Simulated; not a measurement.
# Band gap of Ge3N4 (P6_3/m) from density functionals to GW

Aim: the gap of Ge3N4 (P6_3/m) at several levels of theory on one structure, with the time that each takes.

Main program and level: unnamed code; density functionals, hybrids and G0W0, plane waves, PAW.

## Step 1: The starting structure

It takes space group P6_3/m (No. 176, hexagonal). Conventional cell: a = 8.051 Å, b = 8.051 Å, c = 3.084 Å, α = 90.00°, β = 90.00°, γ = 120.00°. Nearest to Ge lie 4 N at 1.83 to 1.85 Å. Nearest to N lie 3 Ge at 1.83 Å. Nearest to N lie 3 Ge at 1.84 to 1.85 Å. Farther neighbours and most contacts between anions are not listed.

The cell and positions are those that the Materials Project relaxed with its own functionals (PBE, PBE+U or r2SCAN), kept fixed. The default PAW set here is soft_2. Its files were made with PBE.

## Step 2: LDA on the 6×6×8 mesh

This step: DFT, LDA, plane waves, PAW.

Input file input.yaml:

```yaml
crystal:
  lattice:
    - [8.0509314886, 0.0, 0.0]
    - [-4.0254657443, 6.9723111933, 0.0]
    - [0.0, 0.0, 3.08352139]
  atoms:
    - { symbol: Ge, position: [0.8291483, 0.2354845, 0.75] }
    - { symbol: Ge, position: [0.5936638, 0.8291483, 0.25] }
    - { symbol: Ge, position: [0.2354845, 0.4063362, 0.25] }
    - { symbol: Ge, position: [0.7645155, 0.5936638, 0.75] }
    - { symbol: Ge, position: [0.4063362, 0.1708517, 0.75] }
    - { symbol: Ge, position: [0.1708517, 0.7645155, 0.25] }
    - { symbol: "N", position: [0.66666667, 0.33333333, 0.75] }
    - { symbol: "N", position: [0.33333333, 0.66666667, 0.25] }
    - { symbol: "N", position: [0.6696316, 0.97271698, 0.75] }
    - { symbol: "N", position: [0.69691462, 0.6696316, 0.25] }
    - { symbol: "N", position: [0.97271698, 0.30308538, 0.25] }
    - { symbol: "N", position: [0.02728302, 0.69691462, 0.75] }
    - { symbol: "N", position: [0.3303684, 0.02728302, 0.25] }
    - { symbol: "N", position: [0.30308538, 0.3303684, 0.75] }
kpoints:
  mp_grid: { grid: [6, 6, 8] }
  band_path:
    path:
      - [0.0, 0.0, 0.0]
      - [0.5, 0.0, 0.0]
      - [0.33333333, 0.33333333, 0.0]
      - [0.0, 0.0, 0.5]
      - [0.5, 0.0, 0.5]
      - [0.33333333, 0.33333333, 0.5]
    npoints: 1
hamiltonian:
  xc: lda
scf:
  occupations: { method: fixed }
  n_extra_bands: 8
output:
  eigenvalues: true
```

On the command line:

```sh
dft run input.yaml --threads 2 --pin off --max-ram 92160MiB --backend cuda --events-out ev --progress --plain --runs-dir out --devices 1 --max-vram 13GiB  # rebuilt from the run's record
```

Numbers of over 12 decimals in the logs are rounded to 6 here.

The program printed:

```text
scf.n_extra_bands = 8 over 62 filled bands (N_el = 124.0): the run solves 70 bands
GPUs: using 1 of 1 available (devices: 1).
Engine: dft, x86_64-unknown-linux-gnu
Pseudopotentials: kind: paw
Pseudopotential: Ge, paw, valence charge 14, recommended cutoff 420 eV (normal), Ge.paw
Pseudopotential: N, paw, valence charge 5, recommended cutoff 420 eV (normal), N.paw
Functional definition: SPW92
  exchange = slater_x
  correlation = pw_c
device memory: the entry about to start is reckoned to put 3.7 GiB on a device that reports 57.3 GiB free (of which the cap on the GPU budget leaves the run 13.0 GiB)
GPU FFT provider: cuFFT
GPU libraries: cuBLAS 13.8.2, cuFFT 12.4.0, cuSOLVER 12.3.4
Crystal: 14 atoms, lattice volume = 173.089 Å³
Basis set: ecut = 420 eV, 3377 PW (Γ)
Bands: 70, of which v1, the nominal top of the filled ones, is band 62 counted from 1 (61 counted from 0)
Symmetry: 12 space group operations
Space group: P63/m (ITA 176), of the structure as read, at distance tolerance 5.6e-5 Å
k-points: 40 of 288
Non-local potential: Ge, projectors of the file, l = 0: 2, l = 1: 2, l = 2: 3, l = 3: 1
Non-local potential: N, projectors of the file, l = 0: 2, l = 1: 2, l = 2: 1
PAW form: soft (Blöchl's): semilocal exchange-correlation on the pseudo side does not see the compensation charge
PAW frozen core: Ge, regenerated for the run's functional, and the local potential with it (the file was generated under x = pbe(κ = 0.804, μ = 0.219515), c = pbe(β = 0.066725))
PAW frozen core: N, regenerated for the run's functional, and the local potential with it (the file was generated under x = pbe(κ = 0.804, μ = 0.219515), c = pbe(β = 0.066725))
PAW one-centre angular grid: Ge, 590 points (default); XC on 64 Gauss nodes
PAW one-centre angular grid: N, 110 points (default); XC on 64 Gauss nodes
Initial density: superposition of atomic densities (neutral atoms: chi_scale 0, normalization atom), corrected by the library's trained network
Initial wavefunctions: pseudopotential atomic-orbital guess
GPU buffer pool allocated for 69984 grid points (all kernels)
GPU transforms: local potential and band sums: pruned to the plane-wave sphere, on 54×54×24
Functional: x = slater, c = lda
SCF iter   1: F=—  HF=-28287.696960 eV  |F-HF|=—  |Δ(HF+E_count)|=         —  Δρ=1.09e-2  dr2=2.08e-1  ethr=1.77e-3  ⟨swp⟩=4.7  Hψ=9322  notcnv=0  defer=205
preconditioner: auto → Resta (q_TF=auto, 2.581 Å⁻¹)  ε∞=3.4  [insulator: Δε(μ)=2.080 eV  Ē_g=20.401 eV  n_scr=56 (ndim 8)  ℏωp=31.4 eV  f_vac=0.076  ε∞_Penn≈3.4]
SCF iter   2: F=—  HF=-28287.633734 eV  |F-HF|=—  |Δ(HF+E_count)|=   6.32e-2  Δρ=3.19e-3  dr2=9.84e-3  ethr=1.68e-4  ⟨swp⟩=2.0  Hψ=4269  notcnv=0  defer=232
SCF iter   3: F=—  HF=-28287.630533 eV  |F-HF|=—  |Δ(HF+E_count)|=   3.20e-3  Δρ=1.38e-3  dr2=2.08e-3  ethr=7.93e-6  ⟨swp⟩=2.8  Hψ=4308  notcnv=0  defer=233
SCF iter   4: F=—  HF=-28287.629946 eV  |F-HF|=—  |Δ(HF+E_count)|=   5.87e-4  Δρ=3.51e-4  dr2=1.88e-4  ethr=1.68e-6  ⟨swp⟩=2.0  Hψ=3899  notcnv=0  defer=233
SCF iter   5: F=—  HF=-28287.629703 eV  |F-HF|=—  |Δ(HF+E_count)|=   2.44e-4  Δρ=8.30e-5  dr2=8.41e-6  ethr=1.52e-7  ⟨swp⟩=2.0  Hψ=5177  notcnv=0  defer=143
SCF iter   6: F=—  HF=-28287.630020 eV  |F-HF|=—  |Δ(HF+E_count)|=   3.17e-4  Δρ=3.16e-5  dr2=1.64e-6  ethr=6.78e-9  ⟨swp⟩=2.1  Hψ=4084  notcnv=0  defer=107
SCF iter   7: F=—  HF=-28287.630020 eV  |F-HF|=—  |Δ(HF+E_count)|=   4.51e-7  Δρ=8.18e-6  dr2=1.09e-7  ethr=1.32e-9  ⟨swp⟩=2.0  Hψ=5173  notcnv=0  defer=107
SCF iter   8: F=-28287.630020 eV  HF=-28287.630020 eV  |F-HF|=1.56e-9  |Δ(HF+E_count)|=   1.02e-8  Δρ=1.77e-6  dr2=6.20e-9  ethr=8.06e-11  ⟨swp⟩=9.5  Hψ=7958  notcnv=0
SCF 1 converged in 8 iterations: F = -28287.630020 eV  dr2 = 6.20e-9
[...]
device memory: the entry about to start is reckoned to put 2.5 GiB on a device that reports 56.8 GiB free (of which the cap on the GPU budget leaves the run 13.0 GiB)
NSCF: frozen V_eff on 6 k-points
SCF converged after 8 iterations
Free energy (F): -28287.630020 eV
Harris-Foulkes:  -28287.630020 eV  (|F-HF|=1.56e-9)
Internal energy: -28287.630020 eV  (E = F + TS)
E sigma→0 (E₀):  -28287.630020 eV
Fermi energy:    8.550113 eV
--- Per-component energies (eV) ---
  E_band       = -851.125196
  E_kinetic    = 1724.136961
  E_local      = -16786.058603  (includes V_loc(G=0)·N_el)
  E_nonlocal   = 2938.824885
  E_hartree    = 7190.602096
  E_xc         = -922.198051
  E_vxc        = -994.108355  (∫ρ·V_xc dr)
  E_paw        = -12624.840744  (= ΣΔE_a)
  E_vpaw       = -2115.127516  (= ΣTr[D̂ρ^β])
  E_aug_tail   = 0.002061  (compensation charges beyond the density's cutoff)
  E_ewald      = -9820.188934
  E_core_change = 12.090310  (= ΣΔE_core)
  E_smearing   = -0.000000  (= −TS)
  E_closure    = -0.000000  (closes the sum)
  Σ components = -28287.630020   (vs F -28287.630020, Δ=0.00e0)
--- Band table (eV; the first three rows and the last of 40) ---
  k-point 0: bands = [... 58 lower, 7.6692, 8.1098, 8.3151, 8.5501, 10.6819, 11.9392, 11.9392, 12.0713, ... 4 higher]
  k-point 1: bands = [... 58 lower, 7.6264, 7.7648, 7.8540, 8.5111, 11.4734, 12.5904, 12.5904, 13.1725, ... 4 higher]
  k-point 2: bands = [... 58 lower, 7.3975, 7.5479, 7.5479, 8.4028, 12.7083, 13.0663, 13.0663, 14.4470, ... 4 higher]
  k-point 39: bands = [... 58 lower, 7.5069, 7.5069, 7.5828, 7.5828, 12.4304, 12.4304, 13.4416, 13.4416, ... 4 higher]
```

It took 6.3 s on 1 × NVIDIA H100 80GB HBM3 (shared by 6 runs) with 2 threads of AMD EPYC 7R13 (Zen 3), shared host; peak memory 0.92 GiB; 8.9 s of CPU time.

This step gave:

- gap: 2.132 eV
- valence top at: Γ
- conduction bottom at: Γ
- least direct gap: 2.132 eV

Over mesh and listed points the gap is 2.132 eV, direct, at k = Γ.

## Step 3: PBEsol on the 6×6×8 mesh

This step: DFT, PBEsol, plane waves, PAW.

Edit input.yaml of step 2 so:

```diff
@@ -32,3 +32,3 @@
 hamiltonian:
-  xc: lda
+  xc: pbesol
 scf:
```

The program printed:

```text
[...]
GPUs: using 1 of 1 available (devices: 1).
[...]
GPU FFT provider: cuFFT
GPU libraries: cuBLAS 13.8.2, cuFFT 12.4.0, cuSOLVER 12.3.4
Crystal: 14 atoms, lattice volume = 173.089 Å³
Basis set: ecut = 420 eV, 3377 PW (Γ)
Bands: 70, of which v1, the nominal top of the filled ones, is band 62 counted from 1 (61 counted from 0)
Symmetry: 12 space group operations
[...]
k-points: 40 of 288
[...]
GPU buffer pool allocated for 69984 grid points (all kernels)
[...]
SCF iter   1: F=—  HF=-28550.984614 eV  |F-HF|=—  |Δ(HF+E_count)|=         —  Δρ=1.02e-2  dr2=1.74e-1  ethr=1.77e-3  ⟨swp⟩=4.7  Hψ=10008  notcnv=0  defer=208
[...]
SCF iter   8: F=-28550.931073 eV  HF=-28550.931073 eV  |F-HF|=7.36e-8  |Δ(HF+E_count)|=   5.63e-7  Δρ=3.17e-6  dr2=3.51e-8  ethr=8.06e-11  ⟨swp⟩=10.6  Hψ=8690  notcnv=0
SCF 1 converged in 8 iterations: F = -28550.931073 eV  dr2 = 3.51e-8
[...]
NSCF: frozen V_eff on 6 k-points
SCF converged after 8 iterations
Free energy (F): -28550.931073 eV
[...]
Internal energy: -28550.931073 eV  (E = F + TS)
E sigma→0 (E₀):  -28550.931073 eV
Fermi energy:    8.759406 eV
[...]
--- Band table (eV; the first three rows and the last of 40) ---
  k-point 0: bands = [... 58 lower, 7.8889, 8.3119, 8.5267, 8.7594, 10.8758, 12.1840, 12.1840, 12.3429, ... 4 higher]
  k-point 1: bands = [... 58 lower, 7.8420, 7.9677, 8.0610, 8.7193, 11.6872, 12.8421, 12.8421, 13.4541, ... 4 higher]
  k-point 2: bands = [... 58 lower, 7.6078, 7.7608, 7.7608, 8.6093, 12.9490, 13.3255, 13.3255, 14.7145, ... 4 higher]
  k-point 39: bands = [... 58 lower, 7.7181, 7.7181, 7.7881, 7.7881, 12.6875, 12.6875, 13.7122, 13.7122, ... 4 higher]
```

Run time: 8.2 s. Hardware: 1 × NVIDIA H100 80GB HBM3 (shared by 6 runs) with 2 threads; peak memory 0.92 GiB; 4.8 s of CPU time.

This step gave:

```yaml
gap: 2.116 eV
valence_top_at: Γ
conduction_bottom_at: Γ
least_direct_gap: 2.116 eV
```

Over mesh and listed points the gap is 2.116 eV, direct, at k = Γ. PBEsol against LDA: 2.116 − 2.132 = −0.016 eV, with the same mesh, files and cutoff, and both edges at the same k points.

## Step 4: PBE on the 6×6×8 mesh

Levels along a band path and on the mesh show where this functional puts the band edges.

This step: DFT, PBE, plane waves, PAW.

Edit input.yaml of step 3 so:

```diff
@@ -24,13 +24,10 @@
     path:
-      - [0.0, 0.0, 0.0]
-      - [0.5, 0.0, 0.0]
-      - [0.33333333, 0.33333333, 0.0]
-      - [0.0, 0.0, 0.5]
-      - [0.5, 0.0, 0.5]
-      - [0.33333333, 0.33333333, 0.5]
-    npoints: 1
+      - [[0.0, 0.0, 0.0], [0.5, 0.0, 0.0], [0.33333333, 0.33333333, 0.0], [0.0, 0.0, 0.0], [0.0, 0.0, 0.5], [0.5, 0.0, 0.5], [0.33333333, 0.33333333, 0.5], [0.0, 0.0, 0.5]]
+      - [[0.5, 0.0, 0.5], [0.5, 0.0, 0.0]]
+      - [[0.33333333, 0.33333333, 0.5], [0.33333333, 0.33333333, 0.0]]
+    npoints: 10
 hamiltonian:
-  xc: pbesol
+  xc: pbe
 scf:
-  occupations: { method: fixed }
+  occupations: { method: fermi_dirac, width: 0.02 }
   n_extra_bands: 8
@@ -38 +35,5 @@
   eigenvalues: true
+  write_density: true
+  write_potential: true
+  elf: true
+  volumetric_format: npy
```

The program printed:

```text
[...]
GPUs: using 1 of 1 available (devices: 1).
[...]
GPU FFT provider: cuFFT
GPU libraries: cuBLAS 13.8.2, cuFFT 12.4.0, cuSOLVER 12.3.4
Crystal: 14 atoms, lattice volume = 173.089 Å³
Basis set: ecut = 420 eV, 3377 PW (Γ)
Bands: 70, of which v1, the nominal top of the filled ones, is band 62 counted from 1 (61 counted from 0)
Symmetry: 12 space group operations
[...]
k-points: 40 of 288
[...]
--- Band table (eV; the first three rows and the last of 40) ---
  k-point 0: bands = [... 58 lower, 8.0193, 8.4305, 8.6506, 8.8774, 11.0379, 12.3832, 12.3832, 12.5862, ... 4 higher]
  k-point 1: bands = [... 58 lower, 7.9766, 8.0974, 8.1966, 8.8357, 11.8466, 13.0345, 13.0345, 13.6795, ... 4 higher]
  k-point 2: bands = [... 58 lower, 7.7417, 7.8962, 7.8962, 8.7256, 13.1089, 13.5345, 13.5345, 14.9089, ... 4 higher]
  k-point 39: bands = [... 58 lower, 7.8511, 7.8511, 7.9189, 7.9189, 12.9044, 12.9044, 13.9257, 13.9257, ... 4 higher]
[key lines of the parts left out:]
SCF converged after 8 iterations
Free energy (F): -28841.915698 eV
Fermi energy:    9.981356 eV
```

Run time: 7.8 s. Hardware: 1 × NVIDIA H100 80GB HBM3 (shared by 6 runs) with 2 threads; peak memory 1.1 GiB.

This step gave:

```yaml
gap: 2.161 eV
valence_top_at: Γ
conduction_bottom_at: Γ
least_direct_gap: 2.161 eV
```

Over mesh and path the gap is 2.161 eV, direct, at k = Γ. PBE against PBEsol: 2.161 − 2.116 = +0.045 eV, with the same mesh, files and cutoff, and both edges at the same k points.

## Step 5: PBE+SOC on the 6×6×8 mesh

This run has two-component orbitals with spin-orbit coupling.

This step: DFT, PBE with spin-orbit coupling, plane waves, PAW.

input.yaml, the sections that differ from step 4:

```yaml
kpoints:
  mp_grid: { grid: [6, 6, 8] }
  band_path:
    path:
      - [0.0, 0.0, 0.0]
      - [0.5, 0.0, 0.0]
      - [0.33333333, 0.33333333, 0.0]
      - [0.0, 0.0, 0.5]
      - [0.5, 0.0, 0.5]
      - [0.33333333, 0.33333333, 0.5]
    npoints: 1
scf:
  occupations: { method: fixed }
  n_extra_bands: 16
magnetization:
  noncollinear: true
  spin_orbit: true
# crystal, hamiltonian, output: as in step 4
```

The program printed:

```text
[...]
GPUs: using 1 of 1 available (devices: 1).
[...]
non-collinear run that drives no moment, with spin-orbit: no starting moment large enough to seed its density (crystal.atoms[].spin), no starting occupations that ask for one, no magnetisation constraint and no magnetic field, so the semilocal B_xc is pinned to zero
[...]
GPU FFT provider: cuFFT
[...]
k-point 0: bands = [... 120 lower, 8.6499, 8.6499, 8.8766, 8.8766, 11.0381, 11.0381, 12.3774, 12.3774, ... 12 higher]
  k-point 1: bands = [... 120 lower, 8.1959, 8.1959, 8.8349, 8.8349, 11.8464, 11.8464, 13.0288, 13.0288, ... 12 higher]
  k-point 2: bands = [... 120 lower, 7.8974, 7.8974, 8.7249, 8.7249, 13.1078, 13.1078, 13.5302, 13.5302, ... 12 higher]
  k-point 39: bands = [... 120 lower, 7.9177, 7.9177, 7.9190, 7.9190, 12.8995, 12.8995, 12.9076, 12.9076, ... 12 higher]
[key lines of the parts left out:]
SCF converged after 10 iterations
Magnetization: |M| = 0.0000 μB,  M = (+0.0000, +0.0000, +0.0000) μB
Free energy (F): -28842.509933 eV
Fermi energy:    8.876638 eV
```

It took 9.4 s on 1 × NVIDIA H100 80GB HBM3 (shared by 6 runs) with 2 threads; peak memory 1.6 GiB.

Numbers from this step:

```
gap                  : 2.161 eV
valence top at       : Γ
conduction bottom at : Γ
least direct gap     : 2.161 eV
```

Over mesh and listed points the gap is 2.161 eV, direct, at k = Γ. PBE+SOC against PBE: 2.161 − 2.161 = +0.000 eV, with the same mesh, set of files (read in its fully relativistic form for the spin-orbit run) and cutoff, and both edges at the same k points. The spin-orbit run sees mesh and listed points alone, so its gap is an upper bound: the coupling can move an edge off these points, and the change over the zone, its sign included where it is small, is not known.

## Step 6: HSE06 on the 3×3×6 mesh

HSE06 mixes in a quarter of exact exchange at short range.

This step: DFT, HSE06, plane waves, PAW.

Edit input.yaml of step 5 so:

```diff
@@ -21,3 +21,3 @@
 kpoints:
-  mp_grid: { grid: [6, 6, 8] }
+  mp_grid: { grid: [3, 3, 6] }
   band_path:
@@ -32,14 +32,7 @@
 hamiltonian:
-  xc: pbe
+  xc: hse06
 scf:
   occupations: { method: fixed }
-  n_extra_bands: 16
-magnetization:
-  noncollinear: true
-  spin_orbit: true
+  n_extra_bands: 8
 output:
   eigenvalues: true
-  write_density: true
-  write_potential: true
-  elf: true
-  volumetric_format: npy
```

The program printed:

```text
[...]
GPUs: using 1 of 1 available (devices: 1).
[...]
davidson cushion auto → on  (no smearing: the cushion is to keep the highest requested band from converging to the state above it; pin scf.eigensolver.cushion to override)
[...]
GPU FFT provider: cuFFT
GPU libraries: cuBLAS 13.8.2, cuFFT 12.4.0, cuSOLVER 12.3.4
Crystal: 14 atoms, lattice volume = 173.089 Å³
Basis set: ecut = 420 eV, 3377 PW (Γ)
[...]
Fermi energy:    7.930736 eV
[...]
--- Band table (eV; the first three rows and the last of 12) ---
  k-point 0: bands = [... 58 lower, 7.1182, 7.4431, 7.7194, 7.9307, 11.5973, 12.9823, 12.9823, 13.1066, ... 4 higher]
  k-point 1: bands = [... 58 lower, 7.0112, 7.0112, 7.0171, 7.8634, 12.8757, 14.0096, 14.0096, 15.0211, ... 4 higher]
  k-point 2: bands = [... 58 lower, 6.6297, 6.7903, 6.7903, 7.5225, 13.8643, 13.8643, 14.6573, 14.9791, ... 4 higher]
  k-point 11: bands = [... 58 lower, 6.8306, 6.8306, 6.8932, 6.8932, 13.4927, 13.4927, 14.5424, 14.5424, ... 4 higher]
[key lines of the parts left out:]
Free energy (F): -28847.167307 eV
```

It took 50 s on 1 × NVIDIA H100 80GB HBM3 (shared by 6 runs) with 2 threads; peak memory 1.9 GiB.

Numbers from this step:

```
gap                     : 3.667 eV
valence top at          : Γ
conduction bottom at    : Γ
least direct gap        : 3.667 eV
exact-exchange fraction : 0.25
```

Over mesh and listed points the gap is 3.667 eV, direct, at k = Γ. HSE06 against PBE: 3.667 − 2.161 = +1.506 eV. The runs also differ in mesh (6×6×8 and 3×3×6), so how much of this comes from the functional alone is not known.

## Step 7: PBE0 on the 3×3×6 mesh

PBE0 mixes in a quarter of exact exchange at all distances.

This step: DFT, PBE0, plane waves, PAW.

Edit input.yaml of step 6 so:

```diff
@@ -32,3 +32,3 @@
 hamiltonian:
-  xc: hse06
+  xc: pbe0
 scf:
```

The program printed:

```text
[...]
GPUs: using 1 of 1 available (devices: 1).
[...]
GPU FFT provider: cuFFT
GPU libraries: cuBLAS 13.8.2, cuFFT 12.4.0, cuSOLVER 12.3.4
Crystal: 14 atoms, lattice volume = 173.089 Å³
Basis set: ecut = 420 eV, 3377 PW (Γ)
Bands: 70, of which v1, the nominal top of the filled ones, is band 62 counted from 1 (61 counted from 0)
Symmetry: 12 space group operations
[...]
k-points: 12 of 54
[...]
Fermi energy:    7.537103 eV
[...]
--- Band table (eV; the first three rows and the last of 12) ---
  k-point 0: bands = [... 58 lower, 6.7355, 7.0482, 7.3307, 7.5371, 11.9315, 13.3402, 13.3402, 13.4679, ... 4 higher]
  k-point 1: bands = [... 58 lower, 6.6189, 6.6189, 6.6205, 7.4709, 13.2294, 14.3790, 14.3790, 15.3967, ... 4 higher]
  k-point 2: bands = [... 58 lower, 6.2306, 6.3922, 6.3922, 7.1275, 14.2278, 14.2278, 15.0354, 15.3484, ... 4 higher]
  k-point 11: bands = [... 58 lower, 6.4329, 6.4329, 6.4952, 6.4952, 13.8559, 13.8559, 14.9139, 14.9139, ... 4 higher]
[key lines of the parts left out:]
Free energy (F): -28847.734887 eV
```

Run time: 57 s. Hardware: 1 × NVIDIA H100 80GB HBM3 (shared by 6 runs) with 2 threads; peak memory 1.9 GiB; 92 s of CPU time.

This step gave:

| Quantity | Value |
| --- | --- |
| gap | 4.394 eV |
| valence top at | Γ |
| conduction bottom at | Γ |
| least direct gap | 4.394 eV |
| exact-exchange fraction | 0.25 |

Over mesh and listed points the gap is 4.394 eV, direct, at k = Γ. PBE0 against HSE06: 4.394 − 3.667 = +0.727 eV, with the same mesh, files and cutoff, and both edges at the same k points.

[end of part 1 of 2]

[Paths, hosts, dates, memory and timing lines, banners, echoed tables and standing remarks are left out of the program output.]

[Logs are printed without paths, hosts, clocks, repeated set-up lines and the standing remarks that a program may print on its own settings, such as how far it seeks lower states.]

[Runs of the session that timed out or met a known fault of the program may be left out.]

[Cells called generated may have been cut or substituted from an entry of the Crystallography Open Database or the Materials Project.]

[Hosts, paths, dates, database ids (printed as entryN), source tags and the programs' standing remarks are cut or masked in the printed files.]

[Where an RPA ε∞ is given, it is that of the G0W0 mesh and is not shown converged in it. Names of k-points follow the symmetry that the program found, which can be lower than the space group named. Band edges on a path are those of the sampled points; other points can move an edge, and change direct to indirect where valleys lie close.]

[Hybrid gaps are those of their k-mesh and are not shown converged in it.]
